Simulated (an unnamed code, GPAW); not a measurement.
# GeI2 (model structure) sheet: optical absorption, part 2 of 2

Aim: how much light one layer of GeI2 (model structure) absorbs, and at which energies. The cell was made here by substitution or stacking, whether or not such a phase is known. The cell is first relaxed with the unnamed code.

GPAW 26.7.0; DFT, PBE, plane-wave PAW (GPAW data sets), scalar-relativistic, RPA, optical limit.

So far: Starting point; Relaxation.

## Step 3: Ground state

The self-consistent density comes first; it also tells whether there is a gap, which decides the occupations and the need for a Drude term.

This step: DFT, PBE, plane-wave PAW (GPAW data sets), scalar-relativistic, ground state (GPAW 26.7.0).

The cell differs from the one that the last finished run ended in (c 30.816 → 19.713 Å).

The input, gs.py:

```python
from ase import Atoms
from ase.dft.bandgap import bandgap
from gpaw import GPAW, PW, FermiDirac

atoms = Atoms(['I', 'I', 'Ge'],
              cell=[[4.305876793831, -0.000000002893, 0.000000000000],
                    [-2.152938394410, 3.728998690470, 0.000000000000],
                    [0.000000000000, 0.000000000000, 19.712828000000]],
              scaled_positions=[[0.333333333333, 0.666666666667, 0.411860737400],
                                [0.666666666667, 0.333333333333, 0.588139262600],
                                [1.000000000000, 0.000000000000, 0.500000000000]],
              pbc=[True, True, False])
atoms.calc = GPAW(mode=PW(450), xc='PBE', kpts={'size': (6, 6, 1), 'gamma': True},
                  occupations=FermiDirac(0.05), maxiter=150, txt='gs.txt')
print('energy (eV)', atoms.get_potential_energy())
print('Fermi level (eV)', atoms.calc.get_fermi_level())
print('valence electrons', atoms.calc.get_number_of_electrons())
print('gap (eV)', bandgap(atoms.calc, output=None)[0])
print('direct gap (eV)', bandgap(atoms.calc, direct=True, output=None)[0])
atoms.calc.write('gs.gpw')
```

Started as:

```sh
$ OMP_NUM_THREADS=1 python gs.py
```

Numbers of over 12 decimals in the logs are rounded to 6 here.

The log of the run:

```text
__  _  _
 | _ |_)|_||  |
 |__||  | ||/\| - 26.7.0

Versions:
  Python: 3.12.14
  ASE:    3.29.0
  Numpy:  2.5.5
  Scipy:  1.18.1
  Libxc:  7.0.0

Input parameters:
  mode=PW(ecut=450.000000),
  kpts=MonkhorstPack(size=(6, 6, 1), gamma=True),
  maxiter=150,
  occupations=Occupations(name='fermi-dirac', width=0.05, fixmagmom=False),
  xc=XC(name='PBE')

Diagonalizing LCAO Hamiltonian
Converting LCAO to pw mode

             I

                 Ge
         I

Atoms  # Å, Bohr magnetons
|   | symbol |        x |         y |         z |    initial magnetic moments |
| 0 |      I | 0.000000 |  2.485999 |  8.118940 | ( 0.0000,  0.0000,  0.0000) |
| 1 |      I | 2.152938 |  1.243000 | 11.593888 | ( 0.0000,  0.0000,  0.0000) |
| 2 |     Ge | 4.305877 | -0.000000 |  9.856414 | ( 0.0000,  0.0000,  0.0000) |

Unit cell  # Å
| periodic |         x |         y |         z |   lengths |     angles |
|      yes |  4.305877 | -0.000000 |  0.000000 |  4.305877 |  90.000000 |
|      yes | -2.152938 |  3.728999 |  0.000000 |  4.305877 |  90.000000 |
|       no |  0.000000 |  0.000000 | 19.712828 | 19.712828 | 120.000000 |

Number of symmetries: 12
Symmetry operations  # r_c * U_cc + t_c -> r_c
|    | kind |            matrix            |
|  0 |  σ   |  1, 1, 0,  0,-1, 0,  0, 0, 1 |
|  1 |  S6  |  1, 1, 0, -1, 0, 0,  0, 0,-1 |
|  2 |  E   |  1, 0, 0,  0, 1, 0,  0, 0, 1 |
|  3 |  C2  |  1, 0, 0, -1,-1, 0,  0, 0,-1 |
|  4 |  C2  |  0, 1, 0,  1, 0, 0,  0, 0,-1 |
|  5 |  C3  |  0, 1, 0, -1,-1, 0,  0, 0, 1 |
|  6 |  S6  |  0,-1, 0,  1, 1, 0,  0, 0,-1 |
|  7 |  σ   |  0,-1, 0, -1, 0, 0,  0, 0, 1 |
|  8 |  σ   | -1, 0, 0,  1, 1, 0,  0, 0, 1 |
|  9 |  i   | -1, 0, 0,  0,-1, 0,  0, 0,-1 |
| 10 |  C3  | -1,-1, 0,  1, 0, 0,  0, 0, 1 |
| 11 |  C2  | -1,-1, 0,  0, 1, 0,  0, 0,-1 |

BZ-sampling:
  Number of BZ points: 36
  Number of IBZ points: 7

  Monkhorst-Pack size: [6, 6, 1]
  Monkhorst-Pack shift: [0.083333, 0.083333, 0.0]

K-points  # in reciprocal-cell coordinates
|   |                                coordinates |     weight |
| 0 | (  0.00000000,   0.00000000,   0.00000000) | 0.02777778 |
| 1 | (  0.16666667,   0.00000000,   0.00000000) | 0.16666667 |
| 2 | (  0.33333333,  -0.16666667,   0.00000000) | 0.16666667 |
| 3 | (  0.33333333,   0.00000000,   0.00000000) | 0.16666667 |
| 4 | (  0.33333333,   0.33333333,   0.00000000) | 0.05555556 |
| 5 | (  0.50000000,   0.33333333,   0.00000000) | 0.33333333 |
| 6 | (  0.50000000,   0.50000000,   0.00000000) | 0.08333333 |

Plane wave coefficients: 6915
Cutoff: 450.000000 eV

Spin-components: 1 (collinear spins)
Bands:           12
Projectors:      15
Spin-degeneracy: 2
Datatype:        complex128

Parallelization:
  kpt:    1
  domain: 1
  band:   1

Density:
  Valence electrons: 18.0
  Components: 1
  Grid points: [24 24 98]
  Charge: 0.0  # |e|

Potential:
  Grid points: [24 24 98]

species:
  I:
    name:    Iodine
    id:
    Z:       53.0
    valence: 7
    core:    46
    charge:  0.0  # [|e|]
    compensation charges:
      type: gauss
      rc: 0.37  # [Å]
      lmax: 2
    cutoffs:
      filter: 2.06  # [Å]
      core: 2.90  # [Å]
    projectors
    | kind |    occ | energy [eV] | rcut [Å] |
    |   5s |  2.000 |     -17.382 |    1.164 |
    |   5p |  5.000 |      -7.088 |    1.164 |
    |    s |        |       9.829 |    1.164 |
    |    p |        |      20.123 |    1.164 |
    |    d |        |       0.000 |    1.164 |

    Using partial waves for I as LCAO basis

  Ge:
    name:    Germanium
    id:
    Z:       32.0
    valence: 4
    core:    28
    charge:  0.0  # [|e|]
    compensation charges:
      type: gauss
      rc: 0.32  # [Å]
      lmax: 2
    cutoffs:
      filter: 1.77  # [Å]
      core: 3.42  # [Å]
    projectors
    | kind |    occ | energy [eV] | rcut [Å] |
    |   4s |  2.000 |     -11.726 |    1.005 |
    |   4p |  2.000 |      -3.896 |    1.005 |
    |    s |        |      15.485 |    1.005 |
    |    p |        |      23.315 |    1.005 |
    |    d |        |       0.000 |    1.005 |

    Using partial waves for Ge as LCAO basis

Reference energy: -444179.229185  # eV

eigensolver:
  PPCG
  Converge bands: occupied
  niter=2

density mixing:
  MSR1-Mixer
  Pratt-step length: 0.05
  Maximum mixing coefficient: 0.75
  Old densities: 10
  SVD Regularization: 0.005
  Good broyden scale: 1.0
  Trust region scale: 1.0
  Backstep threshold: 4.0
  History deletion threshold: 6.0
  Fourier metric: weight=20.0, sigma=0.015

occupation numbers:
  Fermi-Dirac:
    width: 0.0500  # eV

poisson solver:
  ecut: 3600.000000  # eV

xc functional:
  name: PBE with 2 nearest neighbor stencil

convergence criteria:
- Maximum [total energy] change in last 3 cyles: 0.0005 eV / valence electron
- Maximum integral of absolute [dens]ity change: 0.0001 electrons / valence electron
- Maximum integral of absolute [eigenst]ate change: 4e-08 eV^2 / valence electron
maximum number of iterations: 150

SCF iterations
|iter     |      energy | eigst |  dens |
|iter:   1||   -8.624330 | -0.87 |       |
|iter:   2||   -8.604332 | -2.63 | -1.31 |
|iter:   3||   -8.550889 | -2.82 | -1.36 |
|iter:   4||   -8.551639 | -3.58 | -1.79 |
|iter:   5||   -8.552372c| -4.55 | -2.27 |
|iter:   6||   -8.552327c| -5.29 | -2.87 |
|iter:   7||   -8.552331c| -6.31 | -3.45 |
|iter:   8||   -8.552332c| -7.36 | -4.07c|
|iter:   9||   -8.552332c| -7.64c| -4.81c|

Converged in 9 steps
Energy contributions relative to reference atoms: (reference = -444179.229185)

Energy contributions:
  Kinetic:          11.376024
  Coulomb:         -12.462253
  Zero:             -0.026582
  External:          0.000000
  Xc:               -7.439520
  Entropy:          -0.000000
  Spinorbit:         0.000000
  ----------------------------
  Free energy:      -8.552332
  Extrapolated:     -8.552332

dipole moment: (-7.085504, -12.272453, 0.000784)  # |e|*Ang

Fermi level: -1.836
Eigenvalues  # (at kpt = [0.000, 0.000, 0.000])
| band index |      eig [eV] | occ [0-2] |
|          0 |       -15.378 |     2.000 |
|          1 |       -14.680 |     2.000 |
|          2 |        -9.420 |     2.000 |
|          3 |        -4.320 |     2.000 |
|          4 |        -3.979 |     2.000 |
|          5 |        -3.979 |     2.000 |
|          6 |        -3.747 |     2.000 |
|          7 |        -3.747 |     2.000 |
|          8 |        -3.507 |     2.000 |
|          9 |        -0.847 |     0.000 |
|         10 |        -0.191 |     0.000 |
|         11 |        -0.191 |     0.000 |

Gap: 2.127 eV
Transition (v -> c):
  (s=0, k=1, n=8, [0.17, 0.00, 0.00]) -> (s=0, k=0, n=9, [0.00, 0.00, 0.00])
Direct/indirect transitions are different
Direct gap: 2.570 eV
Transition at: (s=0, k=1, n=8, [0.17, 0.00, 0.00])
vacuum-level: 3.039  # V

--- standard output ---
energy (eV) -8.552332
Fermi level (eV) -1.836312
valence electrons 18.0
gap (eV) 2.126668
direct gap (eV) 2.569844
```

Hardware: 1 thread of Arm Neoverse V2, shared host.

Read-outs, printed or worked out from the files:

```
energy                 : -8.552 eV
Fermi energy           : -1.836 eV
gap on the k-mesh      : 2.127 eV
direct gap on the mesh : 2.570 eV
electrons              : 18
```

There is a gap, 2.13 eV on this mesh (points off the mesh can give less), so no carriers' term is needed.

## Step 4: Bands for the response

The response needs many more empty bands than the density does.

This step: DFT, PBE, plane-wave PAW (GPAW data sets), scalar-relativistic, bands at fixed density (GPAW 26.7.0).

The input, nscf.py:

```python
from ase.dft.bandgap import bandgap
from gpaw import GPAW, FermiDirac

calc = GPAW('gs.gpw').fixed_density(kpts={'size': (18, 18, 1), 'gamma': True}, nbands=61, convergence={'bands': 55},
                                    occupations=FermiDirac(0.001), txt='nscf.txt')
print('gap (eV)', bandgap(calc, output=None)[0])
print('direct gap (eV)', bandgap(calc, direct=True, output=None)[0])
print('top band over the Fermi level (eV)', min(calc.get_eigenvalues(kpt=k)[54] for k in range(len(calc.get_ibz_k_points()))) - calc.get_fermi_level())
calc.write('full.gpw', mode='all')
```

Started as:

```sh
$ OMP_NUM_THREADS=1 python nscf.py
```

The log of the run:

```text
Diagonalizing LCAO Hamiltonian
Converting LCAO to pw mode
convergence criteria:
- Maximum integral of absolute [eigenst]ate change: 4e-08 eV^2 / valence electron
maximum number of iterations: 150

SCF iterations
|iter     |      energy | eigst |  dens |
|iter:   1||             | +3.75 |       |
|iter:   2||             | +2.34 |       |
|iter:   3||             | +1.30 |       |
|iter:   4||             | +0.06 |       |
|iter:   5||             | -1.04 |       |
|iter:   6||             | -1.89 |       |
|iter:   7||             | -2.67 |       |
|iter:   8||             | -3.38 |       |
|iter:   9||             | -4.09 |       |
|iter:  10||             | -4.78 |       |
|iter:  11||             | -5.47 |       |
|iter:  12||             | -6.12 |       |
|iter:  13||             | -6.71 |       |
|iter:  14||             | -7.26 |       |
|iter:  15||             | -7.56c|       |
SCF steps: 15
  __  _  _
 | _ |_)|_||  |
 |__||  | ||/\| - 26.7.0

Versions:
  Python: 3.12.14
  ASE:    3.29.0
  Numpy:  2.5.5
  Scipy:  1.18.1
  Libxc:  7.0.0

Input parameters:
  mode=PW(ecut=450.000000),
  convergence={'bands': 55},
  gpts=array([24, 24, 98]),
  kpts=MonkhorstPack(size=(18, 18, 1), gamma=True),
  maxiter=150,
  nbands=61,
  occupations=Occupations(name='fermi-dirac', width=0.001, fixmagmom=False),
  parallel={},
  xc=XC(name='PBE')

--- standard output ---
gap (eV) 2.096278
direct gap (eV) 2.552278
top band over the Fermi level (eV) 16.352635
```

This step gave:

* gap on the k-mesh: 2.096 eV
* direct gap on the mesh: 2.552 eV

## Step 5: Dielectric function, RPA

Transitions between filled and empty bands, summed over the zone, give the optical response, so mesh, band count and broadening shape it.

The induced potential is part of this response.

This step: DFT, PBE, plane-wave PAW (GPAW data sets), scalar-relativistic, RPA, optical limit (GPAW 26.7.0).

The input, df.py:

```python
from gpaw.response.df import DielectricFunction

df = DielectricFunction('full.gpw', frequencies={'type': 'nonlinear', 'domega0': 0.03, 'omega2': 8},
                        ecut=80,
                        eta=0.15,
                        nbands=55,
                        truncation='2D',
                        txt='df.txt')
for direction in ['x', 'z']:
    df.get_polarizability(xc='RPA', direction=direction, filename=f'df_{direction}.csv')
```

Started as:

```sh
$ OMP_NUM_THREADS=1 python df.py
```

The log of the run:

```text
Using integrator: PointIntegrator
NonLinearFrequencyDescriptor(from 0.000 to 31.899 eV, 402 points)
Nonperiodic BCs:  [False False  True]
Using integrator: PointIntegrator
NonLinearFrequencyDescriptor(from 0.000 to 31.899 eV, 402 points)
Nonperiodic BCs:  [False False  True]

Calculating chi0 body with:
    Ground state adapter containing:
    Number of spins: 1
    Number of kpoints: 324
    Number of irreducible kpoints: 37
    Number of completely occupied states: 9
    Number of partially occupied states: 9

    Linear response parametrization:
    q_c: [0.0, 0.0, 0.0]
    Number of frequency points: 402
    Planewave cutoff: 80.0
    Number of bands: 55
    Number of planewaves: 527
    Broadening (eta): 0.15

Integrating chi0 body.

Symmetries of q_c:
    Direct symmetries (Uq -> q): 12
    Indirect symmetries (TUq -> q): 0
In total 12 allowed symmetries.

37 groups of equivalent kpoints. 88.580247% reduction.

Integral kind: spectral function

Calculating chi0 optical extensions with:
    Ground state adapter containing:
    Number of spins: 1
    Number of kpoints: 324
    Number of irreducible kpoints: 37
    Number of completely occupied states: 9
    Number of partially occupied states: 9

    Linear response parametrization:
    Number of frequency points: 402
    Planewave cutoff: 80.0
    Number of bands: 55
    Number of planewaves: 527
    Broadening (eta): 0.15
Integrating chi0 head and wings.

Symmetries of q_c:
    Direct symmetries (Uq -> q): 12
    Indirect symmetries (TUq -> q): 0
In total 12 allowed symmetries.

37 groups of equivalent kpoints. 88.580247% reduction.

Integral kind: spectral function wings
```

This step gave:

| Property | Result |
| --- | --- |
| static polarisability along x | 3.525 Å |
| strongest absorbance peak | 4.006 eV |
| peak absorbance | 16.83 % |

The absorbance of the free sheet, E ∥ x has structure finer than the step of the table below, so its rows give means over 0.5 eV, whole bins alone (the curve runs from 0 to 16.3 eV). Peaks (eV: height): 4.02: 16.8, 5.17: 13.9, 8.21: 8.38.

Values under the direct gap are tails of Lorentzian lines. Absorbance of the free sheet, E ∥ x against photon energy; means over each step:

photon energy (eV), absorbance of the free sheet, E ∥ x (%) and a bar:
```
      0.5        0.0 
      1.0        0.1 
      1.5        0.1 
      2.0        0.4 #
      2.5        2.1 ####
      3.0        8.3 ###############
      3.5       13.7 #########################
      4.0       16.2 ##############################
      4.5       13.6 #########################
      5.0       12.3 #######################
      5.5        7.7 ##############
      6.0        3.2 ######
      6.5        3.0 ######
      7.0        3.0 #####
      7.5        4.9 #########
      8.0        7.5 ##############
      8.5        7.3 ##############
      9.0        6.3 ############
      9.5        5.7 ###########
     10.0        6.4 ############
     10.5        6.1 ###########
     11.0        5.3 ##########
     11.5        5.6 ##########
     12.0        6.2 ###########
     12.5        4.8 #########
     13.0        3.9 #######
     13.5        3.5 #######
     14.0        3.3 ######
     14.5        3.0 #####
     15.0        2.6 #####
     15.5        2.6 #####
     16.0        3.9 #######
```

The Im polarisability per area has structure finer than the step of the table below, so its rows give means over 0.5 eV, whole bins alone (the curve runs from 0 to 16.3 eV). Peaks (eV: height): E ∥ x 3.85: 8.11, 8.21: 1.75; E ∥ z 7.38: 0.302, 11.71: 0.417, 15.63: 0.900.

Values under the direct gap are tails of Lorentzian lines. The Im polarisability per area by photon energy; means over each step:

| photon energy (eV) | E ∥ x (Å) | E ∥ z (Å) |
| --- | --- | --- |
| 0.5 | 0.0348 | 3.7e-4 |
| 1.0 | 0.0794 | 7.5e-4 |
| 1.5 | 0.154 | 0.00119 |
| 2.0 | 0.332 | 0.00181 |
| 2.5 | 1.30 | 0.00411 |
| 3.0 | 4.75 | 0.00503 |
| 3.5 | 7.18 | 0.00621 |
| 4.0 | 7.67 | 0.0134 |
| 4.5 | 5.56 | 0.0179 |
| 5.0 | 4.44 | 0.0131 |
| 5.5 | 2.46 | 0.0186 |
| 6.0 | 0.880 | 0.0336 |
| 6.5 | 0.755 | 0.0524 |
| 7.0 | 0.684 | 0.135 |
| 7.5 | 1.07 | 0.235 |
| 8.0 | 1.60 | 0.184 |
| 8.5 | 1.47 | 0.206 |
| 9.0 | 1.19 | 0.160 |
| 9.5 | 1.00 | 0.158 |
| 10.0 | 1.07 | 0.197 |
| 10.5 | 0.982 | 0.242 |
| 11.0 | 0.808 | 0.287 |
| 11.5 | 0.807 | 0.372 |
| 12.0 | 0.869 | 0.322 |
| 12.5 | 0.634 | 0.363 |
| 13.0 | 0.485 | 0.452 |
| 13.5 | 0.424 | 0.443 |
| 14.0 | 0.380 | 0.456 |
| 14.5 | 0.330 | 0.631 |
| 15.0 | 0.275 | 0.765 |
| 15.5 | 0.275 | 0.852 |
| 16.0 | 0.397 | 0.763 |

The Re polarisability per area by photon energy:

| photon energy (eV) | E ∥ x (Å) | E ∥ z (Å) |
| --- | --- | --- |
| 0 | 3.52 | 0.424 |
| 1 | 3.76 | 0.426 |
| 2 | 4.84 | 0.434 |
| 3 | 7.14 | 0.446 |
| 4 | 0.513 | 0.470 |
| 5 | -1.28 | 0.490 |
| 6 | -1.62 | 0.541 |
| 7 | -0.389 | 0.654 |
| 8 | -0.103 | 0.554 |
| 9 | -0.688 | 0.517 |
| 10 | -0.398 | 0.609 |
| 11 | -0.591 | 0.637 |
| 12 | -0.726 | 0.535 |
| 13 | -0.635 | 0.595 |
| 14 | -0.519 | 0.675 |
| 15 | -0.403 | 0.591 |
| 16 | -0.239 | 0.383 |

## Step 6: What came out

| Item | Value |
| --- | --- |
| static polarisability along x | 3.52 Å |
| strongest absorbance peak | 4.01 eV |
| peak absorbance | 16.8 % |

In words: At this level (PBE, RPA) the GeI2 sheet has a static in-plane polarisability of 3.52 Å and absorbs 0.8 % of green light at normal incidence. In the base run the highest peak of the absorbance is 16.8 % of normally incident light, at 4.01 eV (E ∥ x, up to 16 eV). On the mesh the gap is 2.10 eV and the least direct gap 2.55 eV, so on this mesh the band edges lie at different points. Excitons and phonon-assisted transitions are missing; PBE gaps are as a rule too small, which pulls the onset down and the polarisability up. Spin-orbit coupling is left out although heavy atoms are present. The sum runs over mesh points, so small or evenly spaced maxima can still be ripples of the mesh. The curves end at 16 eV, about where the summed bands run out. GPAW gives the polarisability directly, with the Coulomb interaction cut off across the sheet.

[Machine, clock and banner lines and Python warnings are left out of the logs.]

[Logs are printed without paths, hosts, clocks, repeated set-up lines and the standing remarks that a program may print on its own settings, such as how far it seeks lower states.]

[Hosts, paths, dates, database ids (printed as entryN), source tags and the programs' standing remarks are cut or masked in the printed files.]
